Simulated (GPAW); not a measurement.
# How RbBH4 absorbs and reflects light

Aim: the dielectric function of RbBH4, and the optical constants that follow from it.

Program: GPAW 26.7.0. Level of theory: DFT, LDA, plane-wave PAW (GPAW data sets), scalar-relativistic, RPA, optical limit. Results are calculated unless marked as measured.

## Step 1: Starting point

It takes space group C222 (No. 21, orthorhombic). Conventional cell: a = 5.134 Å, b = 5.368 Å, c = 3.910 Å, α = 90.00°, β = 90.00°, γ = 90.00°. Nearest to Rb lie 8 H at 2.42 to 2.49 Å and 4 B at 3.23 Å. Nearest to B lie 8 H at 1.12 to 2.90 Å and 4 Rb at 3.23 Å. H has 1 B at 1.12 Å and 4 H at 1.79 to 1.92 Å and 2 Rb at 2.42 to 2.49 Å nearest. Farther neighbours are not listed.

## Step 2: Ground state

The self-consistent density comes first; it also tells whether there is a gap, which decides the occupations and the need for a Drude term.

This step: DFT, LDA, plane-wave PAW (GPAW data sets), scalar-relativistic, ground state (GPAW 26.7.0).

gs.py reads:

```python
from ase import Atoms
from ase.dft.bandgap import bandgap
from gpaw import GPAW, PW, FermiDirac

atoms = Atoms(['Rb', 'B', 'H', 'H', 'H', 'H'],
              cell=[[2.567150000000, -2.683950000000, 0.000000000000],
                    [2.567150000000, 2.683950000000, 0.000000000000],
                    [0.000000000000, 0.000000000000, 3.909800000000]],
              scaled_positions=[[0.000000000000, 0.000000000000, 0.000000000000],
                                [0.500000000000, 0.500000000000, 0.500000000000],
                                [0.501000000000, 0.741000000000, 0.327000000000],
                                [0.499000000000, 0.259000000000, 0.327000000000],
                                [0.259000000000, 0.499000000000, 0.673000000000],
                                [0.741000000000, 0.501000000000, 0.673000000000]],
              pbc=[True, True, True])
atoms.calc = GPAW(mode=PW(450), xc='LDA', kpts={'size': (6, 6, 6), 'gamma': True},
                  occupations=FermiDirac(0.05), maxiter=150, txt='gs.txt')
print('energy (eV)', atoms.get_potential_energy())
print('Fermi level (eV)', atoms.calc.get_fermi_level())
print('valence electrons', atoms.calc.get_number_of_electrons())
print('gap (eV)', bandgap(atoms.calc, output=None)[0])
print('direct gap (eV)', bandgap(atoms.calc, direct=True, output=None)[0])
atoms.calc.write('gs.gpw')
```

Command:

```console
> OMP_NUM_THREADS=1 python gs.py
```

Numbers of over 12 decimals in the logs are rounded to 6 here.

Output:

```text
__  _  _
 | _ |_)|_||  |
 |__||  | ||/\| - 26.7.0

Versions:
  Python: 3.12.14
  ASE:    3.29.0
  Numpy:  2.5.5
  Scipy:  1.18.1
  Libxc:  7.0.0

Input parameters:
  mode=PW(ecut=450.000000),
  kpts=MonkhorstPack(size=(6, 6, 6), gamma=True),
  maxiter=150,
  occupations=Occupations(name='fermi-dirac', width=0.05, fixmagmom=False),
  xc=XC(name='LDA')

Diagonalizing LCAO Hamiltonian
Converting LCAO to pw mode

             H H
              B H
            H
        Rb

Atoms  # Å, Bohr magnetons
|   | symbol |        x |         y |        z |    initial magnetic moments |
| 0 |     Rb | 0.000000 |  0.000000 | 0.000000 | ( 0.0000,  0.0000,  0.0000) |
| 1 |      B | 2.567150 |  0.000000 | 1.954900 | ( 0.0000,  0.0000,  0.0000) |
| 2 |      H | 3.188400 |  0.644148 | 1.278505 | ( 0.0000,  0.0000,  0.0000) |
| 3 |      H | 1.945900 | -0.644148 | 1.278505 | ( 0.0000,  0.0000,  0.0000) |
| 4 |      H | 1.945900 |  0.644148 | 2.631295 | ( 0.0000,  0.0000,  0.0000) |
| 5 |      H | 3.188400 | -0.644148 | 2.631295 | ( 0.0000,  0.0000,  0.0000) |

Unit cell  # Å
| periodic |        x |         y |        z |  lengths |    angles |
|      yes | 2.567150 | -2.683950 | 0.000000 | 3.714007 | 90.000000 |
|      yes | 2.567150 |  2.683950 | 0.000000 | 3.714007 | 90.000000 |
|      yes | 0.000000 |  0.000000 | 3.909800 | 3.909800 | 92.548435 |

Number of symmetries: 4
Symmetry operations  # r_c * U_cc + t_c -> r_c
|   | kind |            matrix            |
| 0 |  E   |  1, 0, 0,  0, 1, 0,  0, 0, 1 |
| 1 |  C2  |  0, 1, 0,  1, 0, 0,  0, 0,-1 |
| 2 |  C2  |  0,-1, 0, -1, 0, 0,  0, 0,-1 |
| 3 |  C2  | -1, 0, 0,  0,-1, 0,  0, 0, 1 |

BZ-sampling:
  Number of BZ points: 216
  Number of IBZ points: 52

  Monkhorst-Pack size: [6, 6, 6]
  Monkhorst-Pack shift: [0.083333, 0.083333, 0.083333]

K-points  # in reciprocal-cell coordinates
|     |                                coordinates |     weight |
|   0 | (  0.00000000,   0.00000000,   0.00000000) | 0.00462963 |
|   1 | (  0.00000000,   0.00000000,   0.16666667) | 0.00925926 |
|   2 | (  0.00000000,   0.00000000,   0.33333333) | 0.00925926 |
|   3 | (  0.00000000,   0.00000000,   0.50000000) | 0.00462963 |
|   4 | (  0.16666667,  -0.16666667,   0.00000000) | 0.00925926 |
|   5 | (  0.16666667,  -0.16666667,   0.16666667) | 0.01851852 |
|   6 | (  0.16666667,  -0.16666667,   0.33333333) | 0.01851852 |
|   7 | (  0.16666667,  -0.16666667,   0.50000000) | 0.00925926 |
|   8 | (  0.16666667,   0.00000000,   0.00000000) | 0.01851852 |
|   9 | (  0.16666667,   0.00000000,   0.16666667) | 0.03703704 |
| ... |                                            |            |
|  51 | (  0.50000000,   0.50000000,   0.50000000) | 0.00462963 |

Plane wave coefficients: 1185
Cutoff: 450.000000 eV

Spin-components: 1 (collinear spins)
Bands:           13
Projectors:      22
Spin-degeneracy: 2
Datatype:        complex128

Parallelization:
  kpt:    1
  domain: 1
  band:   1

Density:
  Valence electrons: 16.0
  Components: 1
  Grid points: [20 20 20]
  Charge: 0.0  # |e|

Potential:
  Grid points: [20 20 20]

species:
  Rb:
    name:    Rubidium
    id:
    Z:       37.0
    valence: 9
    core:    28
    charge:  0.0  # [|e|]
    compensation charges:
      type: gauss
      rc: 0.38  # [Å]
      lmax: 2
    cutoffs:
      filter: 2.43  # [Å]
      core: 1.99  # [Å]
    projectors
    | kind |    occ | energy [eV] | rcut [Å] |
    |   4s |  2.000 |     -31.956 |    1.376 |
    |   5s |  1.000 |      -2.362 |    1.376 |
    |   4p |  6.000 |     -16.035 |    1.270 |
    |    p |        |      11.177 |    1.270 |
    |    d |        |       0.000 |    1.217 |

    Using partial waves for Rb as LCAO basis

  B:
    name:    Boron
    id:
    Z:       5.0
    valence: 3
    core:    2
    charge:  0.0  # [|e|]
    compensation charges:
      type: gauss
      rc: 0.20  # [Å]
      lmax: 2
    cutoffs:
      filter: 1.14  # [Å]
      core: 1.42  # [Å]
    projectors
    | kind |    occ | energy [eV] | rcut [Å] |
    |   2s |  2.000 |      -9.383 |    0.635 |
    |   2p |  1.000 |      -3.714 |    0.635 |
    |    s |        |      17.828 |    0.635 |
    |    p |        |      23.498 |    0.635 |
    |    d |        |       0.000 |    0.635 |

    Using partial waves for B as LCAO basis

  H:
    name:    Hydrogen
    id:
    Z:       1.0
    valence: 1
    core:    0
    charge:  0.0  # [|e|]
    compensation charges:
      type: gauss
      rc: 0.15  # [Å]
      lmax: 2
    cutoffs:
      filter: 0.85  # [Å]
      core: 0.53  # [Å]
    projectors
    | kind |    occ | energy [eV] | rcut [Å] |
    |   1s |  1.000 |      -6.353 |    0.476 |
    |    s |        |      20.858 |    0.476 |
    |    p |        |       0.000 |    0.476 |

    Using partial waves for H as LCAO basis

Reference energy: -81717.886828  # eV

eigensolver:
  PPCG
  Converge bands: occupied
  niter=2

density mixing:
  MSR1-Mixer
  Pratt-step length: 0.05
  Maximum mixing coefficient: 0.75
  Old densities: 10
  SVD Regularization: 0.005
  Good broyden scale: 1.0
  Trust region scale: 1.0
  Backstep threshold: 4.0
  History deletion threshold: 6.0
  Fourier metric: weight=20.0, sigma=0.015

occupation numbers:
  Fermi-Dirac:
    width: 0.0500  # eV

poisson solver:
  ecut: 3600.000000  # eV

xc functional:
  name: None

convergence criteria:
- Maximum [total energy] change in last 3 cyles: 0.0005 eV / valence electron
- Maximum integral of absolute [dens]ity change: 0.0001 electrons / valence electron
- Maximum integral of absolute [eigenst]ate change: 4e-08 eV^2 / valence electron
maximum number of iterations: 150

SCF iterations
|iter     |      energy | eigst |  dens |
|iter:   1||  -28.550238 | +0.30 |       |
|iter:   2||  -27.640643 | -1.56 | -0.67 |
|iter:   3||  -23.530737 | -0.60 | -0.70 |
|iter:   4||  -23.499508 | -2.47 | -1.50 |
|iter:   5||  -23.497001 | -3.59 | -2.04 |
|iter:   6||  -23.497012c| -5.21 | -2.81 |
|iter:   7||  -23.497013c| -6.32 | -3.33 |
|iter:   8||  -23.497013c| -7.97c| -4.43c|

Converged in 8 steps
SCF loop duration: 7.765 s (0.971 s/step)
Energy contributions relative to reference atoms: (reference = -81717.886828)

Energy contributions:
  Kinetic:          43.313298
  Coulomb:         -37.489449
  Zero:             -0.081163
  External:          0.000000
  Xc:              -29.239698
  Entropy:          -0.000000
  Spinorbit:         0.000000
  ----------------------------
  Free energy:     -23.497013
  Extrapolated:    -23.497013

dipole moment: (-19.523179, 0.000000, -14.867017)  # |e|*Ang

Fermi level: 2.774
Eigenvalues  # (at kpt = [0.000, 0.000, 0.000])
| band index |      eig [eV] | occ [0-2] |
|          0 |       -23.135 |     2.000 |
|          1 |        -7.251 |     2.000 |
|          2 |        -7.081 |     2.000 |
|          3 |        -7.021 |     2.000 |
|          4 |        -6.425 |     2.000 |
|          5 |        -0.207 |     2.000 |
|          6 |         1.065 |     2.000 |
|          7 |         1.362 |     2.000 |
|          8 |         6.572 |     0.000 |
|          9 |         6.605 |     0.000 |
|         10 |         8.827 |     0.000 |
|         11 |        11.415 |     0.000 |
|         12 |        11.705 |     0.000 |

Gap: 4.893 eV
Transition (v -> c):
  (s=0, k=0, n=7, [0.00, 0.00, 0.00]) -> (s=0, k=39, n=8, [0.50, 0.00, 0.50])
Direct/indirect transitions are different
Direct gap: 5.048 eV
Transition at: (s=0, k=39, n=7, [0.50, 0.00, 0.50])

--- standard output ---
energy (eV) -23.497013
Fermi level (eV) 2.774162
valence electrons 16.0
gap (eV) 4.892951
direct gap (eV) 5.048040
```

The job ended after 11 s (1 thread of Intel Xeon Platinum 8488C (Sapphire Rapids), shared host; peak memory 0.16 GiB).

This step gave:

```
energy                 : -23.50 eV
Fermi energy           : 2.774 eV
gap on the k-mesh      : 4.893 eV
direct gap on the mesh : 5.048 eV
electrons              : 16
```

There is a gap, 4.89 eV on this mesh (points off the mesh can give less), so no carriers' term is needed.

## Step 3: Bands for the response

At the fixed density, many empty bands are solved on the mesh of the response, since the spectrum sums over them.

This step: DFT, LDA, plane-wave PAW (GPAW data sets), scalar-relativistic, bands at fixed density (GPAW 26.7.0).

nscf.py reads:

```python
from ase.dft.bandgap import bandgap
from gpaw import GPAW, FermiDirac

calc = GPAW('gs.gpw').fixed_density(kpts={'size': (8, 8, 8), 'gamma': True}, nbands=34, convergence={'bands': 28},
                                    occupations=FermiDirac(0.001), txt='nscf.txt')
print('gap (eV)', bandgap(calc, output=None)[0])
print('direct gap (eV)', bandgap(calc, direct=True, output=None)[0])
print('top band over the Fermi level (eV)', min(calc.get_eigenvalues(kpt=k)[27] for k in range(len(calc.get_ibz_k_points()))) - calc.get_fermi_level())
calc.write('full.gpw', mode='all')
```

Command:

```console
> OMP_NUM_THREADS=1 python nscf.py
```

Output:

```text
Diagonalizing LCAO Hamiltonian
Converting LCAO to pw mode
convergence criteria:
- Maximum integral of absolute [eigenst]ate change: 4e-08 eV^2 / valence electron
maximum number of iterations: 150

SCF iterations
|iter     |      energy | eigst |  dens |
|iter:   1||             | +3.08 |       |
|iter:   2||             | +1.46 |       |
|iter:   3||             | -0.50 |       |
|iter:   4||             | -1.91 |       |
|iter:   5||             | -3.59 |       |
|iter:   6||             | -4.84 |       |
|iter:   7||             | -6.32 |       |
|iter:   8||             | -7.27 |       |
|iter:   9||             | -7.85c|       |
SCF steps: 9
  __  _  _
 | _ |_)|_||  |
 |__||  | ||/\| - 26.7.0

Versions:
  Python: 3.12.14
  ASE:    3.29.0
  Numpy:  2.5.5
  Scipy:  1.18.1
  Libxc:  7.0.0

Input parameters:
  mode=PW(ecut=450.000000),
  convergence={'bands': 28},
  gpts=array([20, 20, 20]),
  kpts=MonkhorstPack(size=(8, 8, 8), gamma=True),
  maxiter=150,
  nbands=34,
  occupations=Occupations(name='fermi-dirac', width=0.001, fixmagmom=False),
  parallel={},
  xc=XC(name='LDA')

--- standard output ---
gap (eV) 4.892951
direct gap (eV) 5.043048
top band over the Fermi level (eV) 21.926927
```

Wall time 44 s (1 thread); peak memory 0.24 GiB.

Numbers from this step:

- direct gap on the mesh: 5.043 eV

## Step 4: Dielectric function, RPA

Transitions between filled and empty bands, summed over the zone, give the optical response, so mesh, band count and broadening shape it.

The induced potential is part of this response.

This step: DFT, LDA, plane-wave PAW (GPAW data sets), scalar-relativistic, RPA, optical limit (GPAW 26.7.0).

df.py reads:

```python
from gpaw.response.df import DielectricFunction

df = DielectricFunction('full.gpw', frequencies={'type': 'nonlinear', 'domega0': 0.03, 'omega2': 8},
                        ecut=50,
                        eta=0.1,
                        nbands=28,
                        txt='df.txt')
for direction in ['x', 'y', 'z']:
    df.get_dielectric_function(xc='RPA', direction=direction, filename=f'df_{direction}.csv')
```

Command:

```console
> OMP_NUM_THREADS=1 python df.py
```

Output:

```text
Using integrator: PointIntegrator
NonLinearFrequencyDescriptor(from 0.000 to 52.646 eV, 472 points)
Nonperiodic BCs:  [False False False]
Using integrator: PointIntegrator
NonLinearFrequencyDescriptor(from 0.000 to 52.646 eV, 472 points)
Nonperiodic BCs:  [False False False]

Calculating chi0 body with:
    Ground state adapter containing:
    Number of spins: 1
    Number of kpoints: 512
    Number of irreducible kpoints: 105
    Number of completely occupied states: 8
    Number of partially occupied states: 8

    Linear response parametrization:
    q_c: [0.0, 0.0, 0.0]
    Number of frequency points: 472
    Planewave cutoff: 50.0
    Number of bands: 28
    Number of planewaves: 33
    Broadening (eta): 0.1

Integrating chi0 body.

Symmetries of q_c:
    Direct symmetries (Uq -> q): 4
    Indirect symmetries (TUq -> q): 4
In total 8 allowed symmetries.

105 groups of equivalent kpoints. 79.4921875% reduction.

Integral kind: spectral function

Calculating chi0 optical extensions with:
    Ground state adapter containing:
    Number of spins: 1
    Number of kpoints: 512
    Number of irreducible kpoints: 105
    Number of completely occupied states: 8
    Number of partially occupied states: 8

    Linear response parametrization:
    Number of frequency points: 472
    Planewave cutoff: 50.0
    Number of bands: 28
    Number of planewaves: 33
    Broadening (eta): 0.1
Integrating chi0 head and wings.

Symmetries of q_c:
    Direct symmetries (Uq -> q): 4
    Indirect symmetries (TUq -> q): 4
In total 8 allowed symmetries.

105 groups of equivalent kpoints. 79.4921875% reduction.

Integral kind: spectral function wings
```

It took 8.1 s on 1 thread; peak memory 0.23 GiB.

Numbers from this step:

```
electronic dielectric constant ε∞, mean over x, y and z (by symmetry where fewer were run) : 2.892
main peak of Im epsilon, first axis                                                        : 10.35 eV
```

The Im ε has structure finer than the step of the table below, so its rows give means over 0.5 eV, whole bins alone (the curve runs from 0 to 19.9 eV). Peaks (eV: height): E ∥ x 8.52: 4.18, 10.38: 4.60, 14.49: 1.99; E ∥ y 8.77: 5.03, 10.38: 4.28, 14.59: 2.14; E ∥ z 9.48: 6.01, 15.25: 2.46.

Values under the direct gap are tails of Lorentzian lines. Im ε against photon energy; means over each step:

```csv
photon energy (eV),E ∥ x,E ∥ y,E ∥ z
0.5,0.00187,0.00187,0.00160
1.0,0.00381,0.00382,0.00325
1.5,0.00593,0.00595,0.00502
2.0,0.00833,0.00837,0.00698
2.5,0.0112,0.0113,0.00923
3.0,0.0148,0.0150,0.0119
3.5,0.0196,0.0200,0.0152
4.0,0.0269,0.0280,0.0196
4.5,0.0402,0.0456,0.0255
5.0,0.0984,0.170,0.0348
5.5,0.399,0.432,0.0552
6.0,0.697,0.636,0.129
6.5,0.878,0.768,0.329
7.0,0.956,0.858,0.879
7.5,1.35,1.30,1.34
8.0,2.91,2.94,1.59
8.5,3.84,4.46,3.07
9.0,3.64,4.29,4.93
9.5,3.78,3.50,5.64
10.0,4.18,4.02,4.65
10.5,4.28,4.01,4.64
11.0,3.42,2.95,3.08
11.5,3.11,2.51,2.44
12.0,2.46,2.07,1.62
12.5,1.72,1.55,1.30
13.0,1.41,1.37,1.49
13.5,1.39,1.52,1.28
14.0,1.58,1.62,1.20
14.5,1.93,2.00,1.65
15.0,1.74,1.91,2.13
15.5,1.69,1.83,2.05
16.0,1.85,1.95,1.68
16.5,1.90,1.94,1.70
17.0,1.77,1.73,1.60
17.5,1.40,1.36,1.25
18.0,1.06,1.07,1.28
18.5,1.06,1.13,1.12
19.0,1.08,1.11,1.03
19.5,1.08,1.04,1.10
```

Re ε against photon energy:

```csv
photon energy (eV),E ∥ x,E ∥ y,E ∥ z
0.0,2.93,2.92,2.83
0.5,2.93,2.92,2.84
1.0,2.95,2.93,2.85
1.5,2.97,2.96,2.87
2.0,3.01,2.99,2.90
2.5,3.05,3.04,2.94
3.0,3.12,3.11,2.99
3.5,3.20,3.19,3.06
4.0,3.32,3.31,3.15
4.5,3.48,3.48,3.26
5.0,3.74,3.77,3.41
5.5,3.96,3.88,3.61
6.0,4.21,4.04,3.90
6.5,4.14,4.10,4.37
7.0,4.26,4.36,4.57
7.5,4.90,5.03,4.57
8.0,5.10,5.36,5.11
8.5,4.05,4.45,6.00
9.0,3.48,2.53,4.65
9.5,2.92,2.00,2.37
10.0,2.61,2.12,1.64
10.5,0.909,0.690,0.175
11.0,0.314,0.261,-0.524
11.5,0.163,0.500,-0.269
12.0,-0.134,0.379,-0.0856
12.5,0.0219,0.326,0.570
13.0,0.521,0.989,0.926
13.5,0.808,1.01,0.605
14.0,1.36,1.40,1.39
14.5,0.865,1.20,1.38
15.0,0.686,0.824,1.33
15.5,0.842,0.937,0.457
16.0,0.650,0.595,0.354
16.5,0.570,0.597,0.665
17.0,0.0486,-0.0577,0.267
17.5,0.104,0.0184,0.320
18.0,0.113,0.207,0.361
18.5,0.418,0.386,0.322
19.0,0.394,0.390,0.502
19.5,0.397,0.472,0.498
```

The reflectivity at normal incidence has structure finer than the step of the table below, so its rows give means over 0.5 eV, whole bins alone (the curve runs from 0 to 19.9 eV). Peaks (eV: height): E ∥ x 8.45: 21.2, 10.81: 25.9, 11.40: 24.3, 14.59: 12.7, 17.07: 19.3; E ∥ y 8.77: 23.9, 10.74: 24.9, 11.63: 20.1, 14.68: 13.0, 16.96: 20.0; E ∥ z 9.48: 27.8, 10.59: 31.2, 13.34: 11.6, 15.34: 16.2, 17.17: 15.9.

Table of reflectivity at normal incidence by photon energy; means over each step:

```csv
photon energy (eV),E ∥ x (%),E ∥ y (%),E ∥ z (%)
0.5,6.90,6.85,6.50
1.0,6.96,6.91,6.55
1.5,7.06,7.01,6.64
2.0,7.21,7.16,6.77
2.5,7.41,7.36,6.93
3.0,7.67,7.63,7.15
3.5,8.02,7.98,7.43
4.0,8.48,8.46,7.79
4.5,9.13,9.15,8.24
5.0,10.2,10.2,8.84
5.5,11.1,10.9,9.66
6.0,12.0,11.6,10.8
6.5,12.2,11.9,12.5
7.0,12.9,13.1,13.9
7.5,15.6,15.9,14.7
8.0,19.0,19.6,16.2
8.5,20.2,22.6,20.8
9.0,18.7,21.4,24.0
9.5,19.1,18.2,26.7
10.0,21.0,20.7,24.5
10.5,23.9,24.0,28.8
11.0,22.6,21.8,27.3
11.5,22.8,18.9,24.6
12.0,23.0,17.3,19.5
12.5,17.7,13.3,9.93
13.0,10.8,7.75,9.13
13.5,8.42,8.45,8.81
14.0,8.33,8.46,5.62
14.5,12.1,11.6,8.49
15.0,11.7,12.4,12.1
15.5,10.6,11.4,15.2
16.0,12.5,13.8,13.4
16.5,14.1,14.5,12.3
17.0,17.9,18.5,15.2
17.5,16.6,16.4,12.3
18.0,14.3,12.8,11.7
18.5,9.83,10.4,11.2
19.0,9.96,10.5,8.60
19.5,9.94,9.18,8.94
```

The loss function −Im 1/ε at q → 0 has structure finer than the step of the table below, so its rows give means over 1 eV, whole bins alone (the curve runs from 0 to 19.9 eV). Peaks (eV: height): E ∥ x 12.8: 0.687, 18.0: 0.986; E ∥ y 12.7: 0.680, 18.0: 0.933, 19.3: 0.880; E ∥ z 12.3: 0.765, 13.6: 0.665, 16.1: 0.623, 18.7: 0.888.

Values under the direct gap are tails of Lorentzian lines. Loss function −Im 1/ε at q → 0 against energy loss; means over each step:

```csv
energy loss (eV),E ∥ x,E ∥ y,E ∥ z
1,4.4e-4,4.4e-4,4.0e-4
2,9.2e-4,9.4e-4,8.3e-4
3,0.00153,0.00156,0.00133
4,0.00247,0.00260,0.00198
5,0.00985,0.0132,0.00306
6,0.0387,0.0383,0.00842
7,0.0496,0.0436,0.0392
8,0.0818,0.0745,0.0568
9,0.154,0.173,0.105
10,0.182,0.203,0.188
11,0.277,0.330,0.314
12,0.425,0.478,0.598
13,0.604,0.526,0.552
14,0.430,0.393,0.440
15,0.482,0.438,0.367
16,0.474,0.462,0.536
17,0.579,0.583,0.625
18,0.857,0.834,0.746
19,0.807,0.816,0.797
```

Table of refractive index n and extinction k by photon energy:

```csv
photon energy (eV),"n, E ∥ x","k, E ∥ x","n, E ∥ y","k, E ∥ y"
0,1.71,0,1.71,0
1,1.72,0.00111,1.71,0.00111
2,1.73,0.00240,1.73,0.00241
3,1.77,0.00417,1.76,0.00423
4,1.82,0.00732,1.82,0.00760
5,1.94,0.0208,1.94,0.0471
6,2.06,0.179,2.02,0.145
7,2.08,0.217,2.10,0.195
8,2.36,0.680,2.41,0.677
9,2.06,0.866,1.89,1.03
10,1.93,1.06,1.83,1.11
11,1.31,1.18,1.26,1.15
12,1.10,1.16,1.13,0.942
13,1.02,0.718,1.16,0.602
14,1.30,0.578,1.32,0.582
15,1.14,0.776,1.21,0.806
16,1.14,0.810,1.15,0.856
17,0.967,0.942,0.913,0.944
18,0.758,0.679,0.793,0.649
19,0.880,0.617,0.889,0.633
```

At chosen wavelengths:

```csv
wavelength (nm),n x,k x,R (%) x,1/α x,n y,k y,R (%) y,1/α y
800,1.72,0.002,7.1,36 µm,1.72,0.002,7.0,36 µm
532,1.74,0.003,7.3,15 µm,1.74,0.003,7.3,14 µm
450,1.76,0.004,7.5,9.8 µm,1.75,0.004,7.5,9.7 µm
405,1.77,0.004,7.7,7.5 µm,1.77,0.004,7.7,7.4 µm
365,1.78,0.005,7.9,5.6 µm,1.78,0.005,7.9,5.5 µm
308,1.82,0.007,8.5,3.3 µm,1.82,0.008,8.5,3.2 µm
193,2.05,0.206,12.3,75 nm,2.00,0.171,11.4,90 nm
```

Below the direct gap, k and the depth come from the tails of the Lorentzian lines, not from transitions.

Rows near the edge hang on the gap, which this functional as a rule makes too small, and phonon-assisted absorption is left out.

## Step 5: Summary of results

| Item | Value |
| --- | --- |
| electronic dielectric constant ε∞, mean over x, y and z (by symmetry where fewer were run) (RPA) | 2.89 |
| main peak of Im epsilon, first axis | 10.3 eV |

In words: At this level (LDA, RPA) RbBH4 has a mean ε∞ = 2.89 and n = 1.71 at 1550 nm (E ∥ x), and Im ε peaks at 10.3 eV (E ∥ x). On the mesh the gap is 4.89 eV and the least direct gap 5.04 eV, so on this mesh the band edges lie at different points. Local fields change the static value along x from 3.19 to 2.93 (-8 %). Distinct maxima of Im ε, read by a parabola through the highest points, lie at 8.51 eV (4.2), 9.21 eV (4.0), 10.35 eV (4.6) and 10.75 eV (4.2) for E ∥ x. The static values by axis are 2.93 (x), 2.92 (y), 2.83 (z). Excitons and phonon-assisted transitions are missing; LDA gaps are as a rule too small, which pulls the onset down and ε∞ up. The sum runs over mesh points, so small or evenly spaced maxima can still be ripples of the mesh. Besides steps told in other documents, this task had 1 run with a known fault of program or setting; those not told in a step above aren't shown.

[Machine, clock and banner lines and Python warnings are left out of the logs.]

[Logs are printed without paths, hosts, clocks, repeated set-up lines and the standing remarks that a program may print on its own settings, such as how far it seeks lower states.]

[Hosts, paths, dates, database ids (printed as entryN), source tags and the programs' standing remarks are cut or masked in the printed files.]
